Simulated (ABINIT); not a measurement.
# Beyond one shot: LiBH4 (F-43m), part 2 of 3

Aim: iterate the self-energy on LiBH4 (F-43m) and follow the gap from cycle to cycle.

ABINIT 10.8.3; PBEsol and many-body steps on it, plane waves. Known limits of the many-body steps: not at the basis limit; coarse k mesh.

So far. Step 4 (G0W0): The gap on the mesh goes from 5.99 eV to 8.39 eV, a correction of +2.39 eV. Step 5 (QSGW, cycle 1): Against G0W0 in ABINIT (4×4×4 mesh, 40 bands, screening to 108.8 eV, Godby-Needs plasmon pole), the gap moves by +0.459 eV.

**6. Screening, 4×4×4 mesh, 40 bands, screening to 108.8 eV**

This step: RPA screening on PBEsol, plane waves, norm-conserving pseudopotentials.

File run.abi:

```
acell 3*1.0 Angstrom
rprim 
  0.000000000000 2.855319000000 2.855319000000
  2.855319000000 0.000000000000 2.855319000000
  2.855319000000 2.855319000000 -0.000000000000
ntypat 3
znucl 3 5 1
natom 6
typat 1 2 3 3 3 3
xred 
  0.000000000000 0.000000000000 0.000000000000
  0.500000000000 0.500000000000 0.500000000000
  0.376786667500 0.376786667500 0.376786667500
  0.869639997500 0.376786667500 0.376786667500
  0.376786667500 0.376786667500 0.869639997500
  0.376786667500 0.869639997500 0.376786667500
pp_dirpath "pseudos"
pseudos "Li.upf, B.upf, H.upf"
ecut 34
ngkpt 4 4 4
nshiftk 1
shiftk 0 0 0
kptopt 1
chksymbreak 0
istwfk *1
occopt 1
irdwfk 1
optdriver 3
nband 40
ecuteps 4
inclvkb 2
awtr 1
symchi 1
gwcalctyp 28
mbpt_sciss 2.983 eV
nqptdm 1
qptdm 
  0 0 0
indata_prefix "in"
outdata_prefix "out"
tmpdata_prefix "tmp"
```

The run is started by

```console
$ OMP_NUM_THREADS=1 mpirun -n 4 abinit run.abi > log
```

The program printed:

```text
.Version 10.8.3 of ABINIT. v10.8.2 released Aug 2026.

 Symmetries : space group F-4 3 m (#216); Bravais cF (face-center cubic)
[... echo of the input left out ...]
== DATASET  1 ==================================================================
-   mpi_nproc: 4, omp_nthreads: 1 (-1 if OMP is not activated)

--- !DatasetInfo
iteration_state: {dtset: 1, }
dimensions: {natom: 6, nkpt: 8, mband: 40, nsppol: 1, nspinor: 1, nspden: 1, mpw: 2996, }
cutoff_energies: {ecut:  34.0, pawecutdg:  -1.0, }
electrons: {nelect:   1.00000000E+01, charge:   0.00000000E+00, occopt:   1.00000000E+00, tsmear:   1.00000000E-02, }

 SCREENING: Calculation of the susceptibility and dielectric matrices

 Based on a program developped by R.W. Godby, V. Olevano, G. Onida, and L. Reining.
 Incorporated in ABINIT by V. Olevano, G.-M. Rignanese, and M. Torrent.
.Using double precision arithmetic ; gwpc =  8

[... cell and pseudopotentials left out ...]
--------------------------------------------------------------------------------

 ==== K-mesh for the wavefunctions ====
 Number of points in the irreducible wedge :     8
[... list of points left out ...]
 Together with 24 symmetry operations and time-reversal symmetry
 yields    64 points in the full Brillouin Zone.

 ==== Q-mesh for the screening function ====
 Number of points in the irreducible wedge :     8
[... list of points left out ...]
 Together with 24 symmetry operations and time-reversal symmetry
 yields    64 points in the full Brillouin Zone.

 setmesh: FFT mesh size selected  =    27x   27x   27
          total number of points  =        19683

 vcoul_init : cutoff-mode = AUXILIARY_FUNCTION
 q-points for optical limit:   1
     1)      0.000010    0.000020    0.000030

 Dielectric matrix will be calculated only for some
 selected q points provided by the user through the input variables
 nqptdm and qptdm

- screening: taking advantage of time-reversal symmetry
- Maximum band index for partially occupied states nbvw = 5
- Remaining bands to be divided among processors   nbcw = 35
- Number of bands treated by each node ~8

 rdqps: reading QP wavefunctions of the previous step
        looking for file in_QPS
 file not found, 1st iteration initialized with KS eigenelements

 screening : performing a first self-consistency
 update of the energies in W by a scissor operator
 applying a scissor operator of [eV] :   2.983

 Number of electrons calculated from density =   10.0000; Expected =   10.0000
 average of density, n =  0.031828
 r_s =    1.9575
 omega_plasma =   17.2092 [eV]

 calculating chi0 at frequencies [eV] :
  1    0.000000E+00    0.000000E+00
  2    0.000000E+00    1.720919E+01

--------------------------------------------------------------------------------
  q-point number  1        q = ( 0.000000, 0.000000, 0.000000) [r.l.u.]
--------------------------------------------------------------------------------
[... chi0 elements left out ...]
 For q-point:  0.000010 0.000020 0.000030
  dielectric constant =   2.4551
  dielectric constant without local fields =   2.6917

  Average fulfillment of the sum rule on Im[epsilon] for q-point    1 :     70.72  [%]
[... wings left out ...]
== END DATASET(S) ==============================================================
================================================================================

 -outvars: echo values of variables after computation  --------
           etotal      0.0000000000E+00
            nband          40
             nkpt           8
          spgroup         216
 [... the other variables as echoed above ...]

 Calculation completed.
```

Wall time 2.4 s (4 MPI ranks of Arm Neoverse V2, shared host); peak memory 0.12 GiB.

This step gave:

```yaml
eps_infinity_with_local_fields_on_this_mesh_along_the_program_s_q_direction: 2.455
the_same_without_local_fields: 2.692
plasma_frequency: 17.21 eV
plane_waves_in_the_screening_matrix: 113
```

This screening uses the functional's bands under a rigid shift, the mean opening of the cycle before.

**7. Screening, 4×4×4 mesh, 40 bands, screening to 108.8 eV**

This step: RPA screening on PBEsol from quasiparticle energies and orbitals, plane waves, norm-conserving pseudopotentials.

run.abi: that of step 6 with these lines changed.

```diff
@@ -33,7 +33,13 @@
 symchi 1
+irdqps 1
 gwcalctyp 28
-mbpt_sciss 2.983 eV
-nqptdm 1
+nqptdm 7
 qptdm 
-  0 0 0
+  0.2500000000 0.0000000000 0.0000000000
+  0.5000000000 0.0000000000 0.0000000000
+  0.2500000000 0.2500000000 0.0000000000
+  0.5000000000 0.2500000000 0.0000000000
+  -0.2500000000 0.2500000000 0.0000000000
+  0.5000000000 0.5000000000 0.0000000000
+  -0.2500000000 0.5000000000 0.2500000000
 indata_prefix "in"
```

File mrgscr.stdin:

```
2
merged
q0_SCR
out_SCR
1
```

The run is started by

```console
$ OMP_NUM_THREADS=1 mpirun -n 4 abinit run.abi > log; mrgscr < mrgscr.stdin
```

The program printed:

```text
.Version 10.8.3 of ABINIT. v10.8.2 released Aug 2026.

 Symmetries : space group F-4 3 m (#216); Bravais cF (face-center cubic)
[... echo of the input left out ...]
== DATASET  1 ==================================================================
-   mpi_nproc: 4, omp_nthreads: 1 (-1 if OMP is not activated)

--- !DatasetInfo
iteration_state: {dtset: 1, }
dimensions: {natom: 6, nkpt: 8, mband: 40, nsppol: 1, nspinor: 1, nspden: 1, mpw: 2996, }
cutoff_energies: {ecut:  34.0, pawecutdg:  -1.0, }
[...]
q-point number  1        q = ( 0.250000, 0.000000, 0.000000) [r.l.u.]
--------------------------------------------------------------------------------
[... chi0 elements left out ...]
  Average fulfillment of the sum rule on Im[epsilon] for q-point    2 :     96.55  [%]

--------------------------------------------------------------------------------
  q-point number  2        q = ( 0.500000, 0.000000, 0.000000) [r.l.u.]
--------------------------------------------------------------------------------
[... chi0 elements left out ...]
  Average fulfillment of the sum rule on Im[epsilon] for q-point    3 :     85.62  [%]

 [... 5 further q-points ...]
```

Wall time 4 s (4 MPI ranks); peak memory 0.43 GiB; 16 s of CPU time.

Numbers from this step:

| Quantity | Value |
| --- | --- |
| plasma frequency | 17.21 eV |
| plane waves in the screening matrix | 113 |

This screening reads the quasiparticle levels of the cycle before.

**8. QSGW, cycle 2**

The corrected levels of the last cycle go back in.

This step: QSGW on PBEsol, plane waves, norm-conserving pseudopotentials.

run.abi: that of step 7 with these lines changed.

```diff
@@ -27,12 +27,10 @@
 irdwfk 1
-optdriver 3
+optdriver 4
 nband 40
-ecuteps 4
-inclvkb 2
-awtr 1
-symchi 1
-irdqps 1
 gwcalctyp 28
-nqptdm 7
-qptdm 
+ecutsigx 34
+symsigma 0
+nkptgw 8
+kptgw 
+  0.0000000000 0.0000000000 0.0000000000
   0.2500000000 0.0000000000 0.0000000000
@@ -44,2 +42,15 @@
   -0.2500000000 0.5000000000 0.2500000000
+bdgw 
+  1 13
+  1 13
+  1 13
+  1 13
+  1 13
+  1 13
+  1 13
+  1 13
+ecuteps 4
+irdscr 1
+ppmodel 1
+irdqps 1
 indata_prefix "in"
```

The run is started by

```console
$ OMP_NUM_THREADS=1 mpirun -n 4 abinit run.abi > log
```

The program printed:

```text
.Version 10.8.3 of ABINIT. v10.8.2 released Aug 2026.

 Symmetries : space group F-4 3 m (#216); Bravais cF (face-center cubic)
[... echo of the input left out ...]
== DATASET  1 ==================================================================
-   mpi_nproc: 4, omp_nthreads: 1 (-1 if OMP is not activated)

--- !DatasetInfo
iteration_state: {dtset: 1, }
dimensions: {natom: 6, nkpt: 8, mband: 40, nsppol: 1, nspinor: 1, nspden: 1, mpw: 2996, }
cutoff_energies: {ecut:  34.0, pawecutdg:  -1.0, }
[...]
.  kptgw no:  3; Maximum DeltaE = (  -0.648  -0.003) for band index:  2
[...]
.  kptgw no:  7; Maximum DeltaE = (  -0.612  -0.013) for band index:  2
.  kptgw no:  8; Maximum DeltaE = (  -0.609  -0.009) for band index:  2

== END DATASET(S) ==============================================================
================================================================================

 -outvars: echo values of variables after computation  --------
           etotal      0.0000000000E+00
            nband          40
             nkpt           8
          spgroup         216
 [... the other variables as echoed above ...]

 Calculation completed.
```

The job ended after 35 s (4 MPI ranks; peak memory 1.1 GiB; 2.3 min of CPU time).

Numbers from this step:

```
quasiparticle gap on the mesh                         : 9.41 eV
gap of the density functional on the mesh             : 5.992 eV
k of the valence top                                  : 0, 0, 0
k of the conduction bottom                            : 0.5, 0.5, 0
least direct quasiparticle gap on the computed points : 9.804 eV
```

Against the cycle before, the gap moves by +0.565 eV.

**9. Screening, 4×4×4 mesh, 40 bands, screening to 108.8 eV**

This step: RPA screening on PBEsol, plane waves, norm-conserving pseudopotentials.

File run.abi:

```
acell 3*1.0 Angstrom
rprim 
  0.000000000000 2.855319000000 2.855319000000
  2.855319000000 0.000000000000 2.855319000000
  2.855319000000 2.855319000000 -0.000000000000
ntypat 3
znucl 3 5 1
natom 6
typat 1 2 3 3 3 3
xred 
  0.000000000000 0.000000000000 0.000000000000
  0.500000000000 0.500000000000 0.500000000000
  0.376786667500 0.376786667500 0.376786667500
  0.869639997500 0.376786667500 0.376786667500
  0.376786667500 0.376786667500 0.869639997500
  0.376786667500 0.869639997500 0.376786667500
pp_dirpath "pseudos"
pseudos "Li.upf, B.upf, H.upf"
ecut 34
ngkpt 4 4 4
nshiftk 1
shiftk 0 0 0
kptopt 1
chksymbreak 0
istwfk *1
occopt 1
irdwfk 1
optdriver 3
nband 40
ecuteps 4
inclvkb 2
awtr 1
symchi 1
gwcalctyp 28
mbpt_sciss 3.542 eV
nqptdm 1
qptdm 
  0 0 0
indata_prefix "in"
outdata_prefix "out"
tmpdata_prefix "tmp"
```

The program printed:

```text
.Version 10.8.3 of ABINIT. v10.8.2 released Aug 2026.

 Symmetries : space group F-4 3 m (#216); Bravais cF (face-center cubic)
[... echo of the input left out ...]
== DATASET  1 ==================================================================
-   mpi_nproc: 4, omp_nthreads: 1 (-1 if OMP is not activated)

--- !DatasetInfo
iteration_state: {dtset: 1, }
dimensions: {natom: 6, nkpt: 8, mband: 40, nsppol: 1, nspinor: 1, nspden: 1, mpw: 2996, }
cutoff_energies: {ecut:  34.0, pawecutdg:  -1.0, }
[...]
[... chi0 elements left out ...]
 For q-point:  0.000010 0.000020 0.000030
  dielectric constant =   2.3955
  dielectric constant without local fields =   2.6160

  Average fulfillment of the sum rule on Im[epsilon] for q-point    1 :     72.14  [%]
[... wings left out ...]
== END DATASET(S) ==============================================================
================================================================================

 -outvars: echo values of variables after computation  --------
           etotal      0.0000000000E+00
            nband          40
             nkpt           8
          spgroup         216
 [... the other variables as echoed above ...]

 Calculation completed.
```

Elapsed: 2.4 s, on 4 MPI ranks; peak memory 0.12 GiB.

This step gave:

| Item | Value |
| --- | --- |
| ε∞ with local fields, on this mesh, along the program's q direction | 2.396 |
| the same without local fields | 2.616 |
| plasma frequency | 17.21 eV |
| plane waves in the screening matrix | 113 |

This screening uses the functional's bands under a rigid shift, the mean opening of the cycle before.

**10. Screening, 4×4×4 mesh, 40 bands, screening to 108.8 eV**

This step: RPA screening on PBEsol from quasiparticle energies and orbitals, plane waves, norm-conserving pseudopotentials.

run.abi: that of step 9 with these lines changed.

```diff
@@ -33,7 +33,13 @@
 symchi 1
+irdqps 1
 gwcalctyp 28
-mbpt_sciss 3.542 eV
-nqptdm 1
+nqptdm 7
 qptdm 
-  0 0 0
+  0.2500000000 0.0000000000 0.0000000000
+  0.5000000000 0.0000000000 0.0000000000
+  0.2500000000 0.2500000000 0.0000000000
+  0.5000000000 0.2500000000 0.0000000000
+  -0.2500000000 0.2500000000 0.0000000000
+  0.5000000000 0.5000000000 0.0000000000
+  -0.2500000000 0.5000000000 0.2500000000
 indata_prefix "in"
```

mrgscr.stdin is that of step 7.

The run is started by

```console
$ OMP_NUM_THREADS=1 mpirun -n 4 abinit run.abi > log; mrgscr < mrgscr.stdin
```

The program printed:

```text
.Version 10.8.3 of ABINIT. v10.8.2 released Aug 2026.

 Symmetries : space group F-4 3 m (#216); Bravais cF (face-center cubic)
[... echo of the input left out ...]
== DATASET  1 ==================================================================
-   mpi_nproc: 4, omp_nthreads: 1 (-1 if OMP is not activated)

--- !DatasetInfo
iteration_state: {dtset: 1, }
dimensions: {natom: 6, nkpt: 8, mband: 40, nsppol: 1, nspinor: 1, nspden: 1, mpw: 2996, }
cutoff_energies: {ecut:  34.0, pawecutdg:  -1.0, }
[...]
q-point number  1        q = ( 0.250000, 0.000000, 0.000000) [r.l.u.]
--------------------------------------------------------------------------------
[... chi0 elements left out ...]
  Average fulfillment of the sum rule on Im[epsilon] for q-point    2 :     98.42  [%]

--------------------------------------------------------------------------------
  q-point number  2        q = ( 0.500000, 0.000000, 0.000000) [r.l.u.]
--------------------------------------------------------------------------------
[... chi0 elements left out ...]
  Average fulfillment of the sum rule on Im[epsilon] for q-point    3 :     87.11  [%]

 [... 5 further q-points ...]
```

Wall time 4 s (4 MPI ranks); peak memory 0.43 GiB; 15 s of CPU time.

This step gave:

```yaml
plasma_frequency: 17.21 eV
plane_waves_in_the_screening_matrix: 113
```

This screening reads the quasiparticle levels of the cycle before.

**11. QSGW, cycle 3**

This step: QSGW on PBEsol, plane waves, norm-conserving pseudopotentials.

run.abi: that of step 10 with these lines changed.

```diff
@@ -27,12 +27,10 @@
 irdwfk 1
-optdriver 3
+optdriver 4
 nband 40
-ecuteps 4
-inclvkb 2
-awtr 1
-symchi 1
-irdqps 1
 gwcalctyp 28
-nqptdm 7
-qptdm 
+ecutsigx 34
+symsigma 0
+nkptgw 8
+kptgw 
+  0.0000000000 0.0000000000 0.0000000000
   0.2500000000 0.0000000000 0.0000000000
@@ -44,2 +42,15 @@
   -0.2500000000 0.5000000000 0.2500000000
+bdgw 
+  1 13
+  1 13
+  1 13
+  1 13
+  1 13
+  1 13
+  1 13
+  1 13
+ecuteps 4
+irdscr 1
+ppmodel 1
+irdqps 1
 indata_prefix "in"
```

The run is started by

```console
$ OMP_NUM_THREADS=1 mpirun -n 4 abinit run.abi > log
```

The program printed:

```text
.Version 10.8.3 of ABINIT. v10.8.2 released Aug 2026.

 Symmetries : space group F-4 3 m (#216); Bravais cF (face-center cubic)
[... echo of the input left out ...]
== DATASET  1 ==================================================================
-   mpi_nproc: 4, omp_nthreads: 1 (-1 if OMP is not activated)

--- !DatasetInfo
iteration_state: {dtset: 1, }
dimensions: {natom: 6, nkpt: 8, mband: 40, nsppol: 1, nspinor: 1, nspden: 1, mpw: 2996, }
cutoff_energies: {ecut:  34.0, pawecutdg:  -1.0, }
[...]
.  kptgw no:  3; Maximum DeltaE = (  -0.216   0.000) for band index:  1
[...]
.  kptgw no:  7; Maximum DeltaE = (  -0.217   0.000) for band index:  1
.  kptgw no:  8; Maximum DeltaE = (  -0.216   0.001) for band index:  1

== END DATASET(S) ==============================================================
================================================================================

 -outvars: echo values of variables after computation  --------
           etotal      0.0000000000E+00
            nband          40
             nkpt           8
          spgroup         216
 [... the other variables as echoed above ...]

 Calculation completed.
```

Run time: 35 s. Hardware: 4 MPI ranks; peak memory 1.1 GiB.

This step gave:

```
quasiparticle gap on the mesh                         : 9.481 eV
gap of the density functional on the mesh             : 5.992 eV
k of the valence top                                  : 0, 0, 0
k of the conduction bottom                            : 0.5, 0.5, 0
least direct quasiparticle gap on the computed points : 9.894 eV
```

Against the cycle before, the gap moves by +0.071 eV.

**12. Screening, 4×4×4 mesh, 40 bands, screening to 108.8 eV**

This step: RPA screening on PBEsol, plane waves, norm-conserving pseudopotentials.

File run.abi:

```
acell 3*1.0 Angstrom
rprim 
  0.000000000000 2.855319000000 2.855319000000
  2.855319000000 0.000000000000 2.855319000000
  2.855319000000 2.855319000000 -0.000000000000
ntypat 3
znucl 3 5 1
natom 6
typat 1 2 3 3 3 3
xred 
  0.000000000000 0.000000000000 0.000000000000
  0.500000000000 0.500000000000 0.500000000000
  0.376786667500 0.376786667500 0.376786667500
  0.869639997500 0.376786667500 0.376786667500
  0.376786667500 0.376786667500 0.869639997500
  0.376786667500 0.869639997500 0.376786667500
pp_dirpath "pseudos"
pseudos "Li.upf, B.upf, H.upf"
ecut 34
ngkpt 4 4 4
nshiftk 1
shiftk 0 0 0
kptopt 1
chksymbreak 0
istwfk *1
occopt 1
irdwfk 1
optdriver 3
nband 40
ecuteps 4
inclvkb 2
awtr 1
symchi 1
gwcalctyp 28
mbpt_sciss 3.630 eV
nqptdm 1
qptdm 
  0 0 0
indata_prefix "in"
outdata_prefix "out"
tmpdata_prefix "tmp"
```

The program printed:

```text
.Version 10.8.3 of ABINIT. v10.8.2 released Aug 2026.

 Symmetries : space group F-4 3 m (#216); Bravais cF (face-center cubic)
[... echo of the input left out ...]
== DATASET  1 ==================================================================
-   mpi_nproc: 4, omp_nthreads: 1 (-1 if OMP is not activated)

--- !DatasetInfo
iteration_state: {dtset: 1, }
dimensions: {natom: 6, nkpt: 8, mband: 40, nsppol: 1, nspinor: 1, nspden: 1, mpw: 2996, }
cutoff_energies: {ecut:  34.0, pawecutdg:  -1.0, }
[...]
[... chi0 elements left out ...]
 For q-point:  0.000010 0.000020 0.000030
  dielectric constant =   2.3866
  dielectric constant without local fields =   2.6048

  Average fulfillment of the sum rule on Im[epsilon] for q-point    1 :     72.36  [%]
[... wings left out ...]
== END DATASET(S) ==============================================================
================================================================================

 -outvars: echo values of variables after computation  --------
           etotal      0.0000000000E+00
            nband          40
             nkpt           8
          spgroup         216
 [... the other variables as echoed above ...]

 Calculation completed.
```

Run time: 2.4 s. Hardware: 4 MPI ranks; peak memory 0.12 GiB; 9.2 s of CPU time.

Numbers from this step:

* ε∞ with local fields, on this mesh, along the program's q direction: 2.387
* the same without local fields: 2.605
* plasma frequency: 17.21 eV
* plane waves in the screening matrix: 113

This screening uses the functional's bands under a rigid shift, the mean opening of the cycle before.

(Continued in part 3 of 3.)

[Paths, hosts, dates, memory and timing lines, banners, echoed tables and standing remarks are left out of the program output.]

[Logs are printed without paths, hosts, clocks, repeated set-up lines and the standing remarks that a program may print on its own settings, such as how far it seeks lower states.]

[Runs of the session that timed out or met a known fault of the program may be left out.]

[Hosts, paths, dates, database ids (printed as entryN), source tags and the programs' standing remarks are cut or masked in the printed files.]

[G0W0 gaps are taken among the corrected bands and points alone; a level outside them can change the order at an edge.]

[Where the unnamed code stands beside ABINIT at settings called matched, ABINIT's density can come from a denser mesh and the files from another edition; pairs whose starting gaps differed by over 0.03 eV were left out, so agreement reads better than it is.]
